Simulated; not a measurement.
# AgCl: photoexcited carriers and the lattice

Aim: how do the phonons, stress and gap of AgCl respond when electrons are lifted over the gap?

Calculated with an electronic-structure code; DFT PBEsol, scalar-relativistic, plane waves, PAW.

The database entry behind the starting cell lists a pressure of 8.6 GPa, so it need not match the best structure at ambient conditions.

**1. Set-up**

Symmetry: P2_1/m, No. 11, monoclinic system. The conventional cell has a = 3.530 Å, b = 4.011 Å, c = 5.243 Å, α = 90.00°, β = 100.69°, γ = 90.00°. Nearest to Ag lie 6 Cl at 2.55 to 2.80 Å. Nearest to Cl lie 6 Ag at 2.55 to 2.80 Å. Farther neighbours and most contacts between anions are not listed.

**2. Run at the given cell**

The cell keeps its given size, so that the results do not carry the functional's error in volume. The ions relax in it.

Contents of input.yaml:

```yaml
crystal:
  lattice:
    - [3.53, 0.0, 0.0]
    - [0.0, 4.011, 0.0]
    - [-0.972551, 0.0, 5.152009]
  atoms:
    - { symbol: Ag, position: [0.157, 0.25, 0.21] }
    - { symbol: Ag, position: [0.843, 0.75, 0.79] }
    - { symbol: Cl, position: [0.308, 0.25, 0.705] }
    - { symbol: Cl, position: [0.692, 0.75, 0.295] }
kpoints:
  mp_grid: { grid: [8, 8, 6] }
hamiltonian:
  xc: pbesol
scf:
  occupations: { method: gaussian, width: 0.02 }
output:
  forces: true
  stress: true
  eigenvalues: true
  populations: true
  write_density: true
  write_potential: true
  elf: true
  volumetric_format: npy
relax:
  adjacent_minimum: "off"
  f_tol: 0.001
  max_steps: 60
```

Launch:

```console
> dft run input.yaml --threads 4 --pin off --max-ram 8192MiB --backend cpu --events-out ev --progress --plain --runs-dir out
```

Numbers of over 12 decimals in the logs are rounded to 6 here.

Output:

```text
Warning: output.stress: scf.convergence.dr2_threshold = 1e-9 eV (the default of a walk held to its f_tol) is looser than the 4e-10 eV advised for a printed stress (1e-10 eV for each atom of the cell: 4). What an SCF threshold leaves in a stress goes as its square root, and in the free energy as the threshold itself, and one threshold admits the most on a small cell: [figures from the program's tests cut] Every solve  [...]
Engine: dft, aarch64-unknown-linux-gnu
Pseudopotentials: kind: paw
Pseudopotential: Ag, paw, valence charge 19, recommended cutoff 420 eV (normal), Ag.paw
Pseudopotential: Cl, paw, valence charge 7, recommended cutoff 420 eV (normal), Cl.paw
Functional definition: PBEsol
  exchange = pbesol_x
  correlation = pbesol_c
Crystal: 4 atoms, lattice volume = 72.946 Å³
Basis set: ecut = 420 eV, 1421 PW (Γ), exchange–correlation on 48×54×72 points (8 copies of the dense FFT grid, shifted against one another)
Bands: 32, of which v1, the nominal top of the filled ones, is band 26 counted from 1 (25 counted from 0)
Symmetry: 4 space group operations
Space group: P21/m (ITA 11), of the structure as read, at distance tolerance 4.2e-5 Å
k-points: 130 of 384
Non-local potential: Ag, projectors of the file, l = 0: 3, l = 1: 2, l = 2: 2, l = 3: 1
Non-local potential: Cl, projectors of the file, l = 0: 2, l = 1: 2, l = 2: 2
PAW form: soft (Blöchl's): semilocal exchange-correlation on the pseudo side does not see the compensation charge
PAW frozen core: Ag, regenerated for the run's functional, and the local potential with it (the file was generated under x = pbe(κ = 0.804, μ = 0.219515), c = pbe(β = 0.066725))
PAW frozen core: Cl, regenerated for the run's functional, and the local potential with it (the file was generated under x = pbe(κ = 0.804, μ = 0.219515), c = pbe(β = 0.066725))
PAW one-centre angular grid: Ag, 590 points (default); XC on 64 Gauss nodes
PAW one-centre angular grid: Cl, 110 points (default); XC on 64 Gauss nodes
Initial density: superposition of atomic densities (neutral atoms: chi_scale 0, normalization atom), corrected by the library's trained network
Initial wavefunctions: pseudopotential atomic-orbital guess
Functional: x = pbesol(κ = 0.804, μ = 0.123457), c = pbesol(β = 0.046)
SCF iter   1: F=—  HF=-17167.412068 eV  |F-HF|=—  |Δ(HF+E_count)|=         —  Δρ=8.66e-3  dr2=5.58e-2  ethr=1.77e-3  ⟨swp⟩=5.4  Hψ=15831  notcnv=0  defer=1
preconditioner: auto → Resta (q_TF=auto, 2.579 Å⁻¹)  ε∞=7.0  [insulator: Δε(μ)=0.526 eV  Ē_g=10.685 eV  σ=0.020 eV  W_gap=1.00  n_scr=24 (ndim 8)  ℏωp=26.1 eV  f_vac=0.004  D(μ)=0.00/eV (n_scr^D=0)  ε∞_Penn≈7.0]
SCF iter   2: F=—  HF=-17167.397765 eV  |F-HF|=—  |Δ(HF+E_count)|=   1.43e-2  Δρ=2.99e-3  dr2=7.27e-3  ethr=1.07e-4  ⟨swp⟩=2.1  Hψ=7445  notcnv=0  defer=213
SCF iter   3: F=—  HF=-17167.395881 eV  |F-HF|=—  |Δ(HF+E_count)|=   1.88e-3  Δρ=9.78e-4  dr2=6.32e-4  ethr=1.40e-5  ⟨swp⟩=2.0  Hψ=6678  notcnv=0  defer=213
SCF iter   4: F=—  HF=-17167.395853 eV  |F-HF|=—  |Δ(HF+E_count)|=   2.81e-5  Δρ=2.82e-4  dr2=3.89e-5  ethr=1.22e-6  ⟨swp⟩=2.9  Hψ=6849  notcnv=0  defer=213
SCF iter   5: F=—  HF=-17167.395846 eV  |F-HF|=—  |Δ(HF+E_count)|=   7.04e-6  Δρ=4.55e-5  dr2=1.36e-6  ethr=7.48e-8  ⟨swp⟩=2.8  Hψ=6387  notcnv=0  defer=213
SCF iter   6: F=-17167.395848 eV  HF=-17167.395848 eV  |F-HF|=1.84e-8  |Δ(HF+E_count)|=   1.31e-6  Δρ=9.52e-6  dr2=6.69e-8  ethr=1.92e-10  ⟨swp⟩=12.0  Hψ=30237  notcnv=0
SCF 1 converged in 6 iterations: F = -17167.395848 eV  dr2 = 6.69e-8
  greatest PAW one-centre occupation: 1.001 electrons in one spin orbital (limit 2), on the Ag atom at site 1 (counted from 0), in its partial waves of l = 0
relax step   1: F+E_penalty+E_count = -17167.39584768 eV  Δ(F+E_penalty+E_count) = +0.000e0 eV  max|allowed force component| = 8.418e-1 eV/Å  Δτ_max = 0.0000 Å  (6 SCF iters, dr2 threshold 1.00e-7 eV, accepted)
Initial density: handed on by an earlier stage of this run
Initial wavefunctions: those handed on with the density
iter 1 solved again at ethr=1.36e-4 eV; its pass at ethr=3.10e-3 eV (dr2=7.07e-2 eV) is discarded
SCF iter   1: F=—  HF=-17167.521015 eV  |F-HF|=—  |Δ(HF+E_count)|=         —  Δρ=6.93e-3  dr2=6.96e-2  ethr=1.36e-4  ⟨swp⟩=1.2  Hψ=15788  notcnv=0  defer=218
preconditioner: auto → Resta (q_TF=auto, 2.579 Å⁻¹)  ε∞=6.9  [insulator: Δε(μ)=0.587 eV  Ē_g=10.743 eV  σ=0.020 eV  W_gap=1.00  n_scr=24 (ndim 8)  ℏωp=26.1 eV  f_vac=0.008  D(μ)=0.00/eV (n_scr^D=0)  ε∞_Penn≈6.9]
SCF iter   2: F=—  HF=-17167.505449 eV  |F-HF|=—  |Δ(HF+E_count)|=   1.56e-2  Δρ=3.29e-3  dr2=1.55e-2  ethr=1.34e-4  ⟨swp⟩=2.1  Hψ=6405  notcnv=0  defer=218
SCF iter   3: F=—  HF=-17167.501234 eV  |F-HF|=—  |Δ(HF+E_count)|=   4.22e-3  Δρ=6.84e-4  dr2=3.58e-4  ethr=2.98e-5  ⟨swp⟩=2.1  Hψ=6594  notcnv=0  defer=218
SCF iter   4: F=—  HF=-17167.501199 eV  |F-HF|=—  |Δ(HF+E_count)|=   3.46e-5  Δρ=3.41e-4  dr2=8.61e-5  ethr=6.89e-7  ⟨swp⟩=2.1  Hψ=5950  notcnv=0  defer=218
SCF iter   5: F=-17167.501186 eV  HF=-17167.501184 eV  |F-HF|=2.04e-6  |Δ(HF+E_count)|=   1.55e-5  Δρ=9.40e-5  dr2=6.38e-6  ethr=8.52e-8  ⟨swp⟩=14.3  Hψ=38058  notcnv=0
SCF 2 converged in 5 iterations: F = -17167.501186 eV  dr2 = 6.38e-6
relax step   2: F+E_penalty+E_count = -17167.50118596 eV  Δ(F+E_penalty+E_count) = -1.053e-1 eV  max|allowed force component| = 1.348e-1 eV/Å  Δτ_max = 0.1336 Å  (5 SCF iters, dr2 threshold 4.43e-5 eV, accepted)
SCF iter   1: F=—  HF=-17167.508735 eV  |F-HF|=—  |Δ(HF+E_count)|=         —  Δρ=2.22e-3  dr2=7.63e-3  ethr=5.15e-5  ⟨swp⟩=4.0  Hψ=10114  notcnv=0  defer=218
preconditioner: auto → Resta (q_TF=auto, 2.579 Å⁻¹)  ε∞=6.9  [insulator: Δε(μ)=0.586 eV  Ē_g=10.746 eV  σ=0.020 eV  W_gap=1.00  n_scr=24 (ndim 8)  ℏωp=26.1 eV  f_vac=0.008  D(μ)=0.00/eV (n_scr^D=0)  ε∞_Penn≈6.9]
SCF iter   2: F=—  HF=-17167.506931 eV  |F-HF|=—  |Δ(HF+E_count)|=   1.80e-3  Δρ=1.05e-3  dr2=1.67e-3  ethr=1.47e-5  ⟨swp⟩=2.0  Hψ=5480  notcnv=0  defer=218
SCF iter   3: F=—  HF=-17167.506500 eV  |F-HF|=—  |Δ(HF+E_count)|=   4.31e-4  Δρ=2.35e-4  dr2=2.34e-5  ethr=3.21e-6  ⟨swp⟩=2.0  Hψ=6311  notcnv=0  defer=218
SCF iter   4: F=—  HF=-17167.506487 eV  |F-HF|=—  |Δ(HF+E_count)|=   1.31e-5  Δρ=1.08e-4  dr2=8.79e-6  ethr=4.51e-8  ⟨swp⟩=2.0  Hψ=7062  notcnv=0  defer=218
SCF iter   5: F=-17167.506484 eV  HF=-17167.506484 eV  |F-HF|=4.22e-7  |Δ(HF+E_count)|=   2.30e-6  Δρ=2.47e-5  dr2=8.82e-7  ethr=2.19e-9  ⟨swp⟩=11.9  Hψ=30780  notcnv=0
SCF 3 converged in 5 iterations: F = -17167.506484 eV  dr2 = 8.82e-7
relax step   3: F+E_penalty+E_count = -17167.50648386 eV  Δ(F+E_penalty+E_count) = -5.298e-3 eV  max|allowed force component| = 7.765e-2 eV/Å  Δτ_max = 0.0256 Å  (5 SCF iters, dr2 threshold 1.14e-6 eV, accepted)
[...]
relax step   4: F+E_penalty+E_count = -17167.50991619 eV  Δ(F+E_penalty+E_count) = -3.432e-3 eV  max|allowed force component| = 3.444e-3 eV/Å  Δτ_max = 0.0433 Å  (6 SCF iters, dr2 threshold 3.77e-7 eV, accepted)
[...]
relax step   5: F+E_penalty+E_count = -17167.50991625 eV  Δ(F+E_penalty+E_count) = -6.367e-8 eV  max|allowed force component| = 3.506e-3 eV/Å  Δτ_max = 0.0000 Å  (5 SCF iters, accepted)
SCF iter   1: F=—  HF=-17167.509944 eV  |F-HF|=—  |Δ(HF+E_count)|=         —  Δρ=2.67e-4  dr2=5.14e-5  ethr=2.96e-6  ⟨swp⟩=3.0  Hψ=9337  notcnv=0  defer=214
preconditioner: auto → Resta (q_TF=auto, 2.579 Å⁻¹)  ε∞=6.9  [insulator: Δε(μ)=0.624 eV  Ē_g=10.746 eV  σ=0.020 eV  W_gap=1.00  n_scr=24 (ndim 8)  ℏωp=26.1 eV  f_vac=0.008  D(μ)=0.00/eV (n_scr^D=0)  ε∞_Penn≈6.9]
SCF iter   2: F=—  HF=-17167.509921 eV  |F-HF|=—  |Δ(HF+E_count)|=   2.36e-5  Δρ=1.32e-4  dr2=1.09e-5  ethr=9.89e-8  ⟨swp⟩=2.0  Hψ=7079  notcnv=0  defer=214
SCF iter   3: F=—  HF=-17167.509921 eV  |F-HF|=—  |Δ(HF+E_count)|=   2.93e-7  Δρ=2.08e-5  dr2=1.31e-7  ethr=2.09e-8  ⟨swp⟩=2.0  Hψ=6026  notcnv=0  defer=214
SCF iter   4: F=—  HF=-17167.509928 eV  |F-HF|=—  |Δ(HF+E_count)|=   7.21e-6  Δρ=3.43e-6  dr2=9.55e-9  ethr=2.53e-10  ⟨swp⟩=2.6  Hψ=7241  notcnv=0  defer=214
SCF iter   5: F=—  HF=-17167.509928 eV  |F-HF|=—  |Δ(HF+E_count)|=  4.84e-10  Δρ=1.78e-6  dr2=2.29e-9  ethr=1.92e-12  ⟨swp⟩=10.6  Hψ=22704  notcnv=0
SCF iter   6: F=-17167.509928 eV  HF=-17167.509928 eV  |F-HF|=3.27e-11  |Δ(HF+E_count)|=  5.82e-11  Δρ=4.12e-7  dr2=1.82e-10  ethr=1.92e-12  ⟨swp⟩=6.0  Hψ=19294  notcnv=0
SCF 6 converged in 6 iterations: F = -17167.509928 eV  dr2 = 1.82e-10
relax step   6: F+E_penalty+E_count = -17167.50992777 eV  Δ(F+E_penalty+E_count) = -1.151e-5 eV  max|allowed force component| = 9.420e-4 eV/Å  Δτ_max = 0.0035 Å  (6 SCF iters, accepted)
SCF converged after 6 iterations
Free energy (F): -17167.509928 eV
Harris-Foulkes:  -17167.509928 eV  (|F-HF|=3.27e-11)
Internal energy: -17167.509928 eV  (E = F + TS)
E sigma→0 (E₀):  -17167.509928 eV
Fermi energy:    10.848661 eV
--- Per-component energies (eV) ---
  E_band       = -615.849205
  E_kinetic    = 1380.410948
  E_local      = -6045.391399  (includes V_loc(G=0)·N_el)
  E_nonlocal   = 230.473480
  E_hartree    = 2676.630820
  E_xc         = -577.193150
  E_vxc        = -708.746798  (∫ρ·V_xc dr)
  E_paw        = -8958.597966  (= ΣΔE_a)
  E_vpaw       = -825.858197  (= ΣTr[D̂ρ^β])
  E_aug_tail   = 0.000793  (compensation charges beyond the density's cutoff)
  E_ewald      = -5874.645796
  E_core_change = 0.802342  (= ΣΔE_core)
  E_smearing   = -0.000000  (= −TS)
  E_closure    = 0.000000  (closes the sum)
  Σ components = -17167.509928   (vs F -17167.509928, Δ=0.00e0)
--- Forces (eV/Å), atoms counted from 1 ---
  atom   1  Ag     0.00006819     0.00000000    -0.00010604
  atom   2  Ag    -0.00006819    -0.00000000     0.00010604
  atom   3  Cl    -0.00000412    -0.00000000    -0.00094197
  atom   4  Cl     0.00000412     0.00000000     0.00094197
  max |Σ_I F_I| component: 1.08e-19 eV/Å
--- Stress (GPa, compression-positive) ---
        4.834599       0.000000      -0.256429
        0.000000       3.630933      -0.000000
       -0.256429      -0.000000       4.139561
  P = ⅓ Tr σ = 4.2017 GPa (42.017 kbar)
--- Band table (eV; the first three rows and the last of 130) ---
  k-point 0: bands = [... 22 lower, 8.5221, 8.7818, 8.8705, 8.8810, 11.1607, 13.2167, 18.3084, 19.3398, ... 2 higher]
  k-point 1: bands = [... 22 lower, 8.4949, 8.7805, 8.9484, 9.1079, 11.7000, 13.4685, 18.2982, 19.0162, ... 2 higher]
  k-point 2: bands = [... 22 lower, 8.4257, 8.6748, 9.0974, 9.1846, 12.8852, 14.1098, 17.7443, 18.5664, ... 2 higher]
  k-point 129: bands = [... 22 lower, 8.5759, 8.5759, 9.1830, 9.1830, 14.2617, 14.2617, 18.2129, 18.2129, ... 2 higher]
--- Relaxed structure (6 steps of the walk, 6 accepted, 0 SCFs on fresh bases) ---
  F+E_penalty+E_count = -17167.50992777 eV   max|allowed force component| = 9.420e-4 eV/Å
  atoms:
    - { symbol: Ag, position: [0.139322, 0.250000, 0.200160] }
    - { symbol: Ag, position: [0.860678, 0.750000, 0.799840] }
    - { symbol: Cl, position: [0.326715, 0.250000, 0.726184] }
    - { symbol: Cl, position: [0.673285, 0.750000, 0.273816] }
--- Löwdin populations: 4 sites ---
  site symbol       q [e]
     0     Ag     18.4375
     1     Ag     18.4375
     2     Cl      7.4478
     3     Cl      7.4478
  spilling = 0.004412 (of n_electrons = 52.000000)
```

Run time: 18 s. Hardware: 4 threads of Arm Neoverse V2, shared host; peak memory 0.5 GiB; 69 s of CPU time.

The steps of the relaxation:

```
step  energy less that of the first step (eV)  largest force component (eV/Å)
   1                                   0.0000                          0.8418
   2                                  -0.1053                          0.1348
   3                                  -0.1106                          0.0776
   4                                  -0.1141                          0.0034
   5                                  -0.1141                          0.0035
   6                                  -0.1141                          0.0009
```

The run keeps the 4 symmetry operations that it works with, so distortions that break them were not tested.

The atoms that moved most (Å):

```
atom      dx     dy      dz  length
 Cl3   0.045  0.000   0.109   0.118
 Cl4  -0.045  0.000  -0.109   0.118
 Ag1  -0.053  0.000  -0.051   0.073
 Ag2   0.053  0.000   0.051   0.073
```

The relaxed structure:

```cif
data_structure
_symmetry_space_group_name_H-M 'P 1'
_symmetry_Int_Tables_number 1
_cell_length_a 3.5300
_cell_length_b 4.0110
_cell_length_c 5.2430
_cell_angle_alpha 90.000
_cell_angle_beta 100.690
_cell_angle_gamma 90.000
_cell_volume 72.95
loop_
_atom_site_label
_atom_site_type_symbol
_atom_site_fract_x
_atom_site_fract_y
_atom_site_fract_z
_atom_site_occupancy
Ag1 Ag 0.13932 0.25000 0.20016 1
Ag2 Ag 0.86068 0.75000 0.79984 1
Cl3 Cl 0.32671 0.25000 0.72618 1
Cl4 Cl 0.67329 0.75000 0.27382 1
```

This step gave:

```yaml
free_energy: -17167.5099 eV
pressure: 4.202 GPa
energy_per_atom: -4291.8775 eV
volume_per_atom: 18.24 Å³
vbm_k: -0.5, 0, -0.5
cbm_k: 0, 0, 0
gap_on_the_ground_state_mesh: 0.6241 eV
direct_gap_on_the_ground_state_mesh: 2.280 eV
```

ELF in the ac plane at fractional y = 0.250, with atoms of Ag and Cl within 0.2 Å of it. It is the smooth field of the valence electrons, not physical close to the nuclei.

Ten even steps from '_' (0.02) to '@' (0.87), each cell a mean:
```
......::==++**++--..______..
..::==**%%@@@@%%##==..______
::++##@@@@@@@@@@%%**::______
++%%@@@@%%%%@@@@@@##--____..
**@@@@%%++++%%@@@@##--____::
##@@@@##====%%@@@@##::____--
%%@@@@@@##%%@@@@%%++..____--
##@@@@@@@@@@@@@@##--______--
++##@@@@@@@@%%**==..______::
::--==++++++==::..__________
..............______________
....::::......______________
--======--::..__________....
==******++==::..________..::
**##%%##**==::..______..::==
##%%@@%%**==::..______..--++
##%%%%##**==::..______..--++
********==::..________..--==
==++++--::..__________..::--
::::::............______..::
```
Columns run along a (3.5 Å), rows up along c (5.2 Å). Atoms in or near the plane, at fractional coordinates: Ag at (0.14, 0.20), Cl at (0.33, 0.73).

Electrostatic potential energy in the ac plane at fractional y = 0.250, with atoms of Ag and Cl within 0.2 Å of it. With pseudopotentials it is smooth inside the atoms' cores, unlike the true potential.

Ten even steps from '0' (-38 eV) to '9' (15 eV), each cell a mean:
```
99999999999999
99988788999999
99864347899999
98620004799999
97300003799999
96200003799999
97300026899999
98632358999999
99877789999999
99999999999999
99999999999999
98888999999999
76556789999998
53334689999987
32123579999985
21113579999974
21123689999874
32235799999975
54457899999987
77788999999998
```
Columns run along a (3.5 Å; values clipped at the 3rd and 97th percentile), rows up along c (5.2 Å). Atoms in or near the plane, at fractional coordinates: Ag at (0.14, 0.20), Cl at (0.33, 0.73).

Valence density in the ac plane at fractional y = 0.250, with atoms of Ag and Cl within 0.2 Å of it. It is the smooth field of the valence electrons, not physical close to the nuclei.

Ten steps, logarithmic in the rise over the least value, from '0' (0 e/Å³) to '9' (19 e/Å³), each cell a mean:
```
11112211100001
11123332110000
11234443210000
12344444321000
23443344321000
23442244310001
23444443210000
12444442100000
12233321000000
01122110000000
01111100000000
12222110000000
34554210000001
57776421000013
78997521000124
89997521000136
89987420000136
78875310000135
56543110000123
33321110000012
```
Columns run along a (3.5 Å), rows up along c (5.2 Å). Atoms in or near the plane, at fractional coordinates: Ag at (0.14, 0.20), Cl at (0.33, 0.73).

**3. Self-consistent run, excited electrons 0 e/cell**

A single point: the atoms stay put, and the electrons are solved self-consistently.

Contents of input.yaml:

```yaml
crystal:
  lattice:
    - [3.53, 0.0, 0.0]
    - [0.0, 4.011, 0.0]
    - [-0.972551, 0.0, 5.152009]
  atoms:
    - { symbol: Ag, position: [0.1393215045, 0.25, 0.2001595323] }
    - { symbol: Ag, position: [0.8606784955, 0.75, 0.7998404677] }
    - { symbol: Cl, position: [0.3267147792, 0.25, 0.7261836195] }
    - { symbol: Cl, position: [0.6732852208, 0.75, 0.2738163805] }
kpoints:
  mp_grid: { grid: [10, 8, 8] }
hamiltonian:
  xc: pbesol
scf:
  occupations: { method: fermi_dirac, width: 0.05 }
  n_extra_bands: 10
output:
  forces: true
  stress: true
  eigenvalues: true
  populations: true
```

Output:

```text
[...]
Crystal: 4 atoms, lattice volume = 72.946 Å³
Basis set: ecut = 420 eV, 1421 PW (Γ), exchange–correlation on 48×54×72 points (8 copies of the dense FFT grid, shifted against one another)
Bands: 36, of which v1, the nominal top of the filled ones, is band 26 counted from 1 (25 counted from 0)
Symmetry: 4 space group operations
[...]
k-points: 210 of 640
[...]
SCF iter   1: F=—  HF=-17167.526389 eV  |F-HF|=—  |Δ(HF+E_count)|=         —  Δρ=8.51e-3  dr2=5.34e-2  ethr=1.77e-3  ⟨swp⟩=6.0  Hψ=30636  notcnv=0  defer=61
[...]
SCF iter   6: F=-17167.509963 eV  HF=-17167.509963 eV  |F-HF|=2.24e-8  |Δ(HF+E_count)|=   1.24e-6  Δρ=8.43e-6  dr2=5.38e-8  ethr=1.92e-10  ⟨swp⟩=8.6  Hψ=34273  notcnv=0
SCF 1 converged in 6 iterations: F = -17167.509963 eV  dr2 = 5.38e-8
[...]
SCF converged after 6 iterations
Free energy (F): -17167.509963 eV
[...]
Internal energy: -17167.509951 eV  (E = F + TS)
E sigma→0 (E₀):  -17167.509957 eV
Entropy (-TS):   -0.000012 eV (-0.003 meV/atom)
Fermi energy:    10.895072 eV
[...]
--- Forces (eV/Å), atoms counted from 1 ---
  atom   1  Ag     0.00006460     0.00000000     0.00003917
  atom   2  Ag    -0.00006460    -0.00000000    -0.00003917
  atom   3  Cl     0.00001133    -0.00000000    -0.00095095
  atom   4  Cl    -0.00001133     0.00000000     0.00095095
  max |Σ_I F_I| component: 1.08e-19 eV/Å
--- Stress (GPa, compression-positive) ---
        4.833225       0.000000      -0.256776
        0.000000       3.630579      -0.000000
       -0.256776      -0.000000       4.139786
  P = ⅓ Tr σ = 4.2012 GPa (42.012 kbar)
--- Band table (eV; the first three rows and the last of 210) ---
  k-point 0: bands = [... 22 lower, 8.5221, 8.7818, 8.8706, 8.8810, 11.1607, 13.2167, 18.3085, 19.3398, ... 6 higher]
  k-point 1: bands = [... 22 lower, 8.5195, 8.8012, 8.9166, 9.0371, 11.4722, 13.3614, 18.3088, 19.1524, ... 6 higher]
  k-point 2: bands = [... 22 lower, 8.4398, 8.7254, 9.0240, 9.1840, 12.2734, 13.7521, 18.1785, 18.7066, ... 6 higher]
  k-point 209: bands = [... 22 lower, 8.5760, 8.5760, 9.1830, 9.1830, 14.2618, 14.2618, 18.2129, 18.2129, ... 6 higher]
--- Löwdin populations: 4 sites ---
  site symbol       q [e]
     0     Ag     18.4375
     1     Ag     18.4375
     2     Cl      7.4477
     3     Cl      7.4477
  spilling = 0.004412 (of n_electrons = 52.000000)
```

It took 5.3 s on 4 threads; peak memory 0.61 GiB.

Numbers from this step:

| Item | Value |
| --- | --- |
| free energy | -17167.5100 eV |

At this level the gap is 0.62 eV on the k-mesh of the self-consistent run, which can miss the band edges.

(Part 1 of 2 ends here.)

[Launcher and loader lines and one remark on files are left out of these logs.]

[Logs are printed without paths, hosts, clocks, repeated set-up lines and the standing remarks that a program may print on its own settings, such as how far it seeks lower states.]

[Hosts, paths, dates, database ids (printed as entryN), source tags and the programs' standing remarks are cut or masked in the printed files.]
